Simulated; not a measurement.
# ZnS with a Zn vacancy: spectral function in the small cell's zone, part 3 of 4

Wanted: the spectral function A(k,E) of ZnS with a Zn vacancy along the parent's path.

DFT, PBE, plane-wave PAW, default files, scalar-relativistic.

So far. Step 2 (The host crystal): At this level the gap is 2.25 eV on the path.

## (4) Unfolding onto the small cell

The supercell folds the bands of 4 small cells together. Projecting each state on the small cell's wave vectors undoes that and gives the initial-state part of what angle-resolved photoemission maps, without matrix elements.

Contents of input.yaml:

```yaml
crystal:
  lattice:
    - [-3.811, 0.0, 6.234]
    - [-3.811, 0.0, -6.234]
    - [3.811, -6.6008456276, 0.0]
  atoms:
    - { symbol: Zn, position: [0.4231265731, 0.9097233375, 0.3328499106] }
    - { symbol: Zn, position: [0.4156591156, 0.9059414413, 0.830809561] }
    - { symbol: Zn, position: [0.9213317905, 0.4207539515, 0.342085742] }
    - { symbol: Zn, position: [0.9248681197, 0.4151504455, 0.830809561] }
    - { symbol: Zn, position: [0.3358298077, 0.3349235615, 0.1633055169] }
    - { symbol: Zn, position: [0.3368258092, 0.3330668611, 0.6698926703] }
    - { symbol: Zn, position: [0.8283819555, 0.8274757092, 0.1633055169] }
    - { symbol: S, position: [0.6101314185, 0.7268219788, 0.3369533973], spin: 0.3 }
    - { symbol: S, position: [0.6081874335, 0.7260546912, 0.8301364142], spin: 0.3 }
    - { symbol: S, position: [0.1064814431, 0.2263549457, 0.3328363887] }
    - { symbol: S, position: [0.104081723, 0.2219489807, 0.8301364142], spin: 0.3 }
    - { symbol: S, position: [0.5237260779, 0.1437024013, 0.1664453961] }
    - { symbol: S, position: [0.5242894884, 0.1428693002, 0.6671587886] }
    - { symbol: S, position: [0.0227429948, 0.6427193181, 0.1664453961] }
    - { symbol: S, position: [0.0210029165, 0.6491597434, 0.6701626599], spin: 0.3 }
magnetization:
  spin_polarized: true
kpoints:
  mp_grid: { grid: [4, 4, 4] }
scf:
  occupations: { method: fermi_dirac, width: 0.02 }
  n_extra_bands: 17
hamiltonian:
  xc: pbe
  pseudopotentials: { kind: paw }
output:
  forces: true
  stress: true
  dos:
    projected: true
    de: 0.05
    e_range: [-30, 12]
    method: { smearing: { sigma: 0.1, scheme: gaussian } }
  eigenstates:
    kpoints:
      - [0.0, 0.0, 0.0]
      - [-0.05, -0.05, 0.0]
      - [-0.1, -0.1, 0.0]
      - [-0.15, -0.15, 0.0]
      - [-0.2, -0.2, 0.0]
      - [-0.25, -0.25, 0.0]
      # [... 36 more points ...]
      - [0.13888917, 0.13888917, 0.444445]
      - [0.166667, 0.166667, 0.333334]
    e_range: [-7.0, 6.0]
    unfold: { supercell_matrix: [[-1, 0, 1], [-1, 0, -1], [0, -2, 0]] }
```

Launch:

```
$ dft run input.yaml --threads 4 --pin off --max-ram 12288MiB --backend cpu --events-out ev --progress --plain --runs-dir out
```

Numbers of over 12 decimals in the logs are rounded to 6 here.

Output:

```text
[...]
Crystal: 15 atoms, lattice volume = 313.643 Å³
Basis set: ecut = 420 eV, 6127 PW (Γ), exchange–correlation on 100×100×108 points (8 copies of the dense FFT grid, shifted against one another)
Bands: 83, of which v1, the nominal top of the filled ones, is band 66 counted from 1 (65 counted from 0)
Symmetry: 2 space group operations
[...]
k-points: 24 of 64 (time reversal used)
[...]
Starting moments: Σ|m| = 1.2 μB on 4 of 15 sites
[...]
SCF iter   2: F=—  HF=-30459.019332 eV  |F-HF|=—  |Δ(HF+E_count)|=   4.24e-1  Δρ=1.19e-2 (↑1.19e-2 ↓1.19e-2)  dr2=1.35e0  dr2_m=1.15e-2  M=0.974 μB ∫|m|=1.015 μB  β_m=0.30  ethr=2.32e-3  ⟨swp⟩=2.0  Hψ=4567  notcnv=0  defer=22
spin-set hold released at iteration 2 (site moments show no strong build): the magnetisation degrees of freedom join the quasi-Newton model from the next iteration; the mixer history was kept
SCF iter   3: F=—  HF=-30458.768790 eV  |F-HF|=—  |Δ(HF+E_count)|=   2.51e-1  Δρ=4.61e-3 (↑4.26e-3 ↓4.61e-3)  dr2=2.53e-1  dr2_m=6.08e-3  M=0.910 μB ∫|m|=0.957 μB  β_m=0.30  ethr=1.03e-3  ⟨swp⟩=2.8  Hψ=6840  notcnv=0  defer=424
[...]
SCF iter  20: F=-30458.782044 eV  HF=-30458.782044 eV  |F-HF|=3.09e-10  |Δ(HF+E_count)|=   1.78e-9  Δρ=2.85e-7 (↑2.26e-7 ↓2.85e-7)  dr2=4.40e-10  dr2_m=7.56e-11  M=0.999 μB ∫|m|=1.051 μB  ethr=1.16e-12  ⟨swp⟩=3.0  Hψ=9713  notcnv=0
SCF 1 converged in 20 iterations: F = -30458.782044 eV  dr2 = 4.40e-10
[...]
NSCF: frozen V_eff on 44 k-points
SCF converged after 20 iterations
Magnetization: 0.9993 μB (66.4996 up, 65.5004 down)
Absolute magnetization: 1.0529 μB (∫|ρ↑−ρ↓|, with the PAW one-centre terms)
[...]
Per-site moments (μB) at R_I (Å): [(0.00411752, 0.951289), (0.008992, 0.955152), (0.00276465, 0.952671), (0.008992, 0.955152), (0.0094252, 0.956326), (0.00882843, 0.957189), (0.0094252, 0.956326), (0.143815, 0.951289), (0.159636, 0.957189), (0.011513, 0.971260), (0.159636, 0.957189), (0.00670824, 0.969649), (0.013806, 0.971194), (0.00670824, 0.969649), (0.109396, 0.952671)]
Free energy (F): -30458.782044 eV
[...]
Internal energy: -30458.773223 eV  (E = F + TS)
E sigma→0 (E₀):  -30458.777634 eV
Entropy (-TS):   -0.008821 eV (-0.588 meV/atom)
Fermi energy:    4.785399 eV
[...]
--- Forces (eV/Å), atoms counted from 1 ---
  atom   1  Zn    -0.00000000     0.00230377    -0.03901182
  atom   2  Zn     0.01137593    -0.00218063     0.01056095
  atom   3  Zn    -0.00000000    -0.00546995     0.02249985
  atom   4  Zn    -0.01137593    -0.00218063     0.01056095
  atom   5  Zn     0.01138408     0.00947208     0.00908732
  atom   6  Zn    -0.00000000     0.00369904     0.01231246
  atom   7  Zn    -0.01138408     0.00947208     0.00908732
  atom   8  S      0.00000000    -0.00117686     0.01362403
  atom   9  S     -0.01128183    -0.01373431    -0.00353328
  atom  10  S      0.00000000     0.00081818    -0.01497716
  atom  11  S      0.01128183    -0.01373431    -0.00353328
  atom  12  S      0.00477548    -0.01032568    -0.00428009
  atom  13  S      0.00000000     0.01228338    -0.01359299
  atom  14  S     -0.00477548    -0.01032568    -0.00428009
  atom  15  S     -0.00000000     0.02107918    -0.00452506
  max |Σ_I F_I| component: 9.11e-7 eV/Å
--- Stress (GPa, compression-positive) ---
       -0.038598      -0.000000       0.000000
       -0.000000      -0.022557       0.024747
        0.000000       0.024747       0.349988
  P = ⅓ Tr σ = 0.0963 GPa (0.963 kbar)
--- Band table (eV; the first three rows and the last of 48) ---
  k-point 0 ↑: bands = [... 62 lower, 4.3428, 4.3694, 5.0310, 5.0641, 5.0710, 7.4885, 8.3021, 8.6295, ... 13 higher]
  k-point 1 ↑: bands = [... 62 lower, 4.1627, 4.3974, 4.4082, 4.9207, 4.9675, 8.2011, 8.8533, 9.0875, ... 13 higher]
  k-point 2 ↑: bands = [... 62 lower, 4.0007, 4.4511, 4.5655, 4.6668, 4.7873, 8.9682, 9.1441, 9.1928, ... 13 higher]
  k-point 23 ↓: bands = [... 62 lower, 3.9910, 4.0167, 4.0438, 4.4064, 4.7903, 9.3936, 9.4604, 9.5208, ... 13 higher]
```

The job ended after 60 s (4 threads of Intel Xeon 6975P-C (Granite Rapids), shared host; peak memory 1.7 GiB; 3.9 min of CPU time).

This step gave:

| Item | Value |
| --- | --- |
| magnetization | 0.9993 μB |
| pressure | 0.09628 GPa |
| zero of energy | Fermi level |
| DOS at the Fermi level | 6.845 states/eV/cell |

A(k,E), total, spin up over k along the path and E. Zero: Fermi level.

Ten even steps from '_' (0.0 eV⁻¹) to '@' (10.2 eV⁻¹), each cell a mean:
```
____............____________..__________::____::::..::..____
......__________________________....::::__________..________
__..________________________________________________________
..______________________________..__________________________
____________________________________________________________
____________________________________________________________
____________________________________________________________
____________________________________________________________
==--::..____________________..--====::::..__________________
::::..::::....____________......::----====--..______________
..::........__....______......::......____::::::......::::::
____..::........::..__::..__....__________..::--======::..__
__________......__::--..__....________________________::____
______..________....__........________....______________::..
________............__..::..__________........____________..
__________..______........__________________....____________
____________......::::::______________________....__________
____................____......____..____________..::::::::::
....__________________________....__________________________
******++++********####****++++******++++++++++++************
@@@@@@@@@@%%%%%%%%%%%%%%@@@@@@@@@@@@@@@@@@@@@@@@@@@@@@@@@@%%
____________________________________________________________
```
Columns: k along the path (Å⁻¹) from 0 to 4.61 (not evenly spaced); rows upwards: E (eV) from -6.7 to 4.45.

A(k,E), total, spin dn over k along the path and E. Zero: Fermi level.

Values in eV⁻¹, 12 rows by 16 columns, each cell a mean:
```
0.7 1.3 0.9 1.1 0.2 0.0 0.0 0.6 0.8 0.8 1.7 0.5 1.1 1.7 1.1 0.1
1.1 0.1 0.0 0.0 0.0 0.0 0.0 0.0 0.9 1.0 0.1 0.0 0.0 0.1 0.0 0.0
0.1 0.0 0.0 0.0 0.0 0.0 0.0 0.0 0.1 0.1 0.0 0.0 0.0 0.0 0.0 0.0
0.1 0.1 0.0 0.0 0.0 0.0 0.0 0.0 0.1 0.1 0.1 0.0 0.0 0.0 0.0 0.0
2.9 1.8 0.7 0.3 0.2 0.1 0.2 1.1 2.5 2.7 2.2 0.9 0.3 0.2 0.2 0.2
2.0 1.7 1.4 1.3 0.9 0.4 1.1 1.6 1.9 2.1 1.9 2.6 2.1 1.5 1.6 1.5
0.2 1.2 1.3 1.8 1.6 2.2 1.3 1.3 0.6 0.3 0.6 1.0 1.9 2.5 2.2 0.8
0.1 0.7 1.0 1.0 1.6 0.9 1.9 1.4 0.2 0.2 1.1 1.3 0.4 0.3 0.5 1.7
0.1 0.1 1.1 0.9 1.0 1.8 1.1 0.3 0.1 0.2 0.3 0.4 1.4 0.2 0.2 0.3
0.8 1.1 0.9 1.2 1.2 1.1 1.0 0.9 0.8 0.8 0.1 0.1 0.5 1.7 1.7 1.6
4.7 4.3 4.6 5.0 5.2 5.3 5.0 4.4 4.6 4.2 3.7 3.7 3.9 4.8 4.9 5.2
4.7 4.5 4.3 3.9 3.7 3.5 4.1 4.5 4.7 4.9 5.1 5.3 4.9 4.4 4.3 4.0
```
Columns: k along the path (Å⁻¹) from 0 to 4.61 (not evenly spaced); rows upwards: E (eV) from -6.7 to 4.45.

Peaks of A(k,E) at the labelled points: for each region the eleven nearest the zero at most, each over 6 % of that point's highest, less those above the energy where the solved bands run out; weight and spread sum the levels within three half widths or 0.3 eV, so near peaks share levels. Peaks of the spectral function, the first 40 of 60 rows:

```csv
point,weight on,E (eV),A (1/eV),weight near the peak,rms spread of levels (eV)
Γ,total,-6.1,38.12,9.07,0.071
Γ,total,-5.66,32.85,9.02,0.103
Γ,total,-4.88,10.33,1.822,0.046
Γ,total,-0.56,6.413,3.27,0.144
Γ,total,-0.44,8.804,3.606,0.138
Γ,total,-0.26,8.282,2.889,0.109
Γ,total,0.28,18.31,5.592,0.088
Γ,total,0.46,14.42,5.592,0.088
Γ,total,2.72,10.4,1.868,0.019
Γ,total,3.52,9.214,1.549,0.012
M,total,-4.16,4.313,0.691,0.018
M,total,-3.8,5.683,0.978,0.019
M,total,-3.12,3.034,2.011,0.1
M,total,-2.88,7.009,2.398,0.11
M,total,-1.88,6.746,2.286,0.099
M,total,-1.76,5.853,2.286,0.099
M,total,-1.62,3.679,3.633,0.218
M,total,-1.38,7.423,1.861,0.108
M,total,-0.82,2.086,1.126,0.156
M,total,-0.5,7.206,1.94,0.071
M,total,4.08,7.45,1.762,0.074
K,total,-5.92,24.2,13.82,0.145
K,total,-5.72,35.9,14.46,0.154
K,total,-5.48,15.79,10.79,0.132
K,total,-5.36,10.03,4.862,0.109
K,total,-4.04,11.93,2.809,0.144
K,total,-3.76,7.395,3.973,0.223
K,total,-3.44,8.965,2.628,0.167
K,total,-3.22,3.056,1.989,0.097
K,total,-1.96,13.87,4.474,0.112
K,total,-1.7,8.33,4.744,0.138
A,total,-6.08,53.52,10.87,0.069
A,total,-5.66,36.57,7.59,0.088
A,total,-2.8,3.726,2.645,0.141
A,total,-2.6,8.781,2.371,0.095
A,total,-0.42,3.607,4.553,0.11
A,total,-0.2,22.16,5.878,0.1
A,total,-0.02,13.14,6.415,0.151
A,total,0.26,9.28,3.234,0.142
A,total,3.9,14.4,3.067,0.042
```

The DOS has structure finer than the step of the table below, so its rows give means over 1 eV, whole bins alone (the curve runs from -14.5 to 6.67 eV). Peaks (eV: height): total -11.6: 20.1, -6.0: 122, -5.7: 100, -0.9: 17.1; Zn 3d -6.0: 109, -5.6: 98.0; S 3p -6.0: 11.6, -4.4: 7.39, -0.9: 15.1, 4.9: 2.68; S 3s -11.6: 18.1; Zn 4s -4.4: 3.26, 4.3: 4.19, 4.9: 4.72, 6.2: 1.81.

* holds the states left over by the projection beside any projected weight of its own. Table of DOS by E, zero at the Fermi level; means over each step; values in states/eV/cell:

```csv
E (eV),total,Zn 3d,S 3p,S 3s,Zn 4s,Zn 4p*
-14,0,0,0,0,0,0
-13,0.860,0.00594,0.00550,0.601,0.245,0
-12,12.8,0.465,0.0928,11.0,1.23,0.0312
-11,2.36,0.115,0.0162,2.14,0.0778,0.0101
-10,0,0,0,0,0,0
-9,0,0,0,0,0,0
-8,0,0,0,0,0,0
-7,0,0,0,0,0,0
-6,63.4,58.8,3.81,0.140,0.555,0.0914
-5,8.11,6.42,1.000,0.226,0.433,0.0273
-4,8.31,1.22,4.75,0.391,1.84,0.106
-3,6.36,0.637,4.77,0.302,0.481,0.172
-2,10.2,0.748,8.69,0.165,0.263,0.360
-1,15.3,1.08,13.6,0.0715,0.110,0.517
0,6.26,0.372,5.73,0.0241,0.0228,0.118
1,0.0299,0.00183,0.0277,4.7e-5,2.7e-5,2.8e-4
2,4.1e-4,0,2.0e-5,1.3e-4,2.5e-4,0
3,0.164,4.0e-4,0.0245,0.0365,0.0906,0.0120
4,4.88,0.0137,0.868,0.371,1.95,1.67
5,9.02,0.0238,1.77,0.330,3.14,3.75
6,9.63,0.0206,0.990,0.0881,1.37,7.16
```

[end of part 3 of 4]

[Logs are printed without paths, hosts, clocks, repeated set-up lines and the standing remarks that a program may print on its own settings, such as how far it seeks lower states.]

[Hosts, paths, dates, database ids (printed as entryN), source tags and the programs' standing remarks are cut or masked in the printed files.]

[Maps of the electrostatic potential energy from the program leave out the sawtooth potential of an applied field or a dipole correction, so their vacuum need not be flat; work functions include it.]
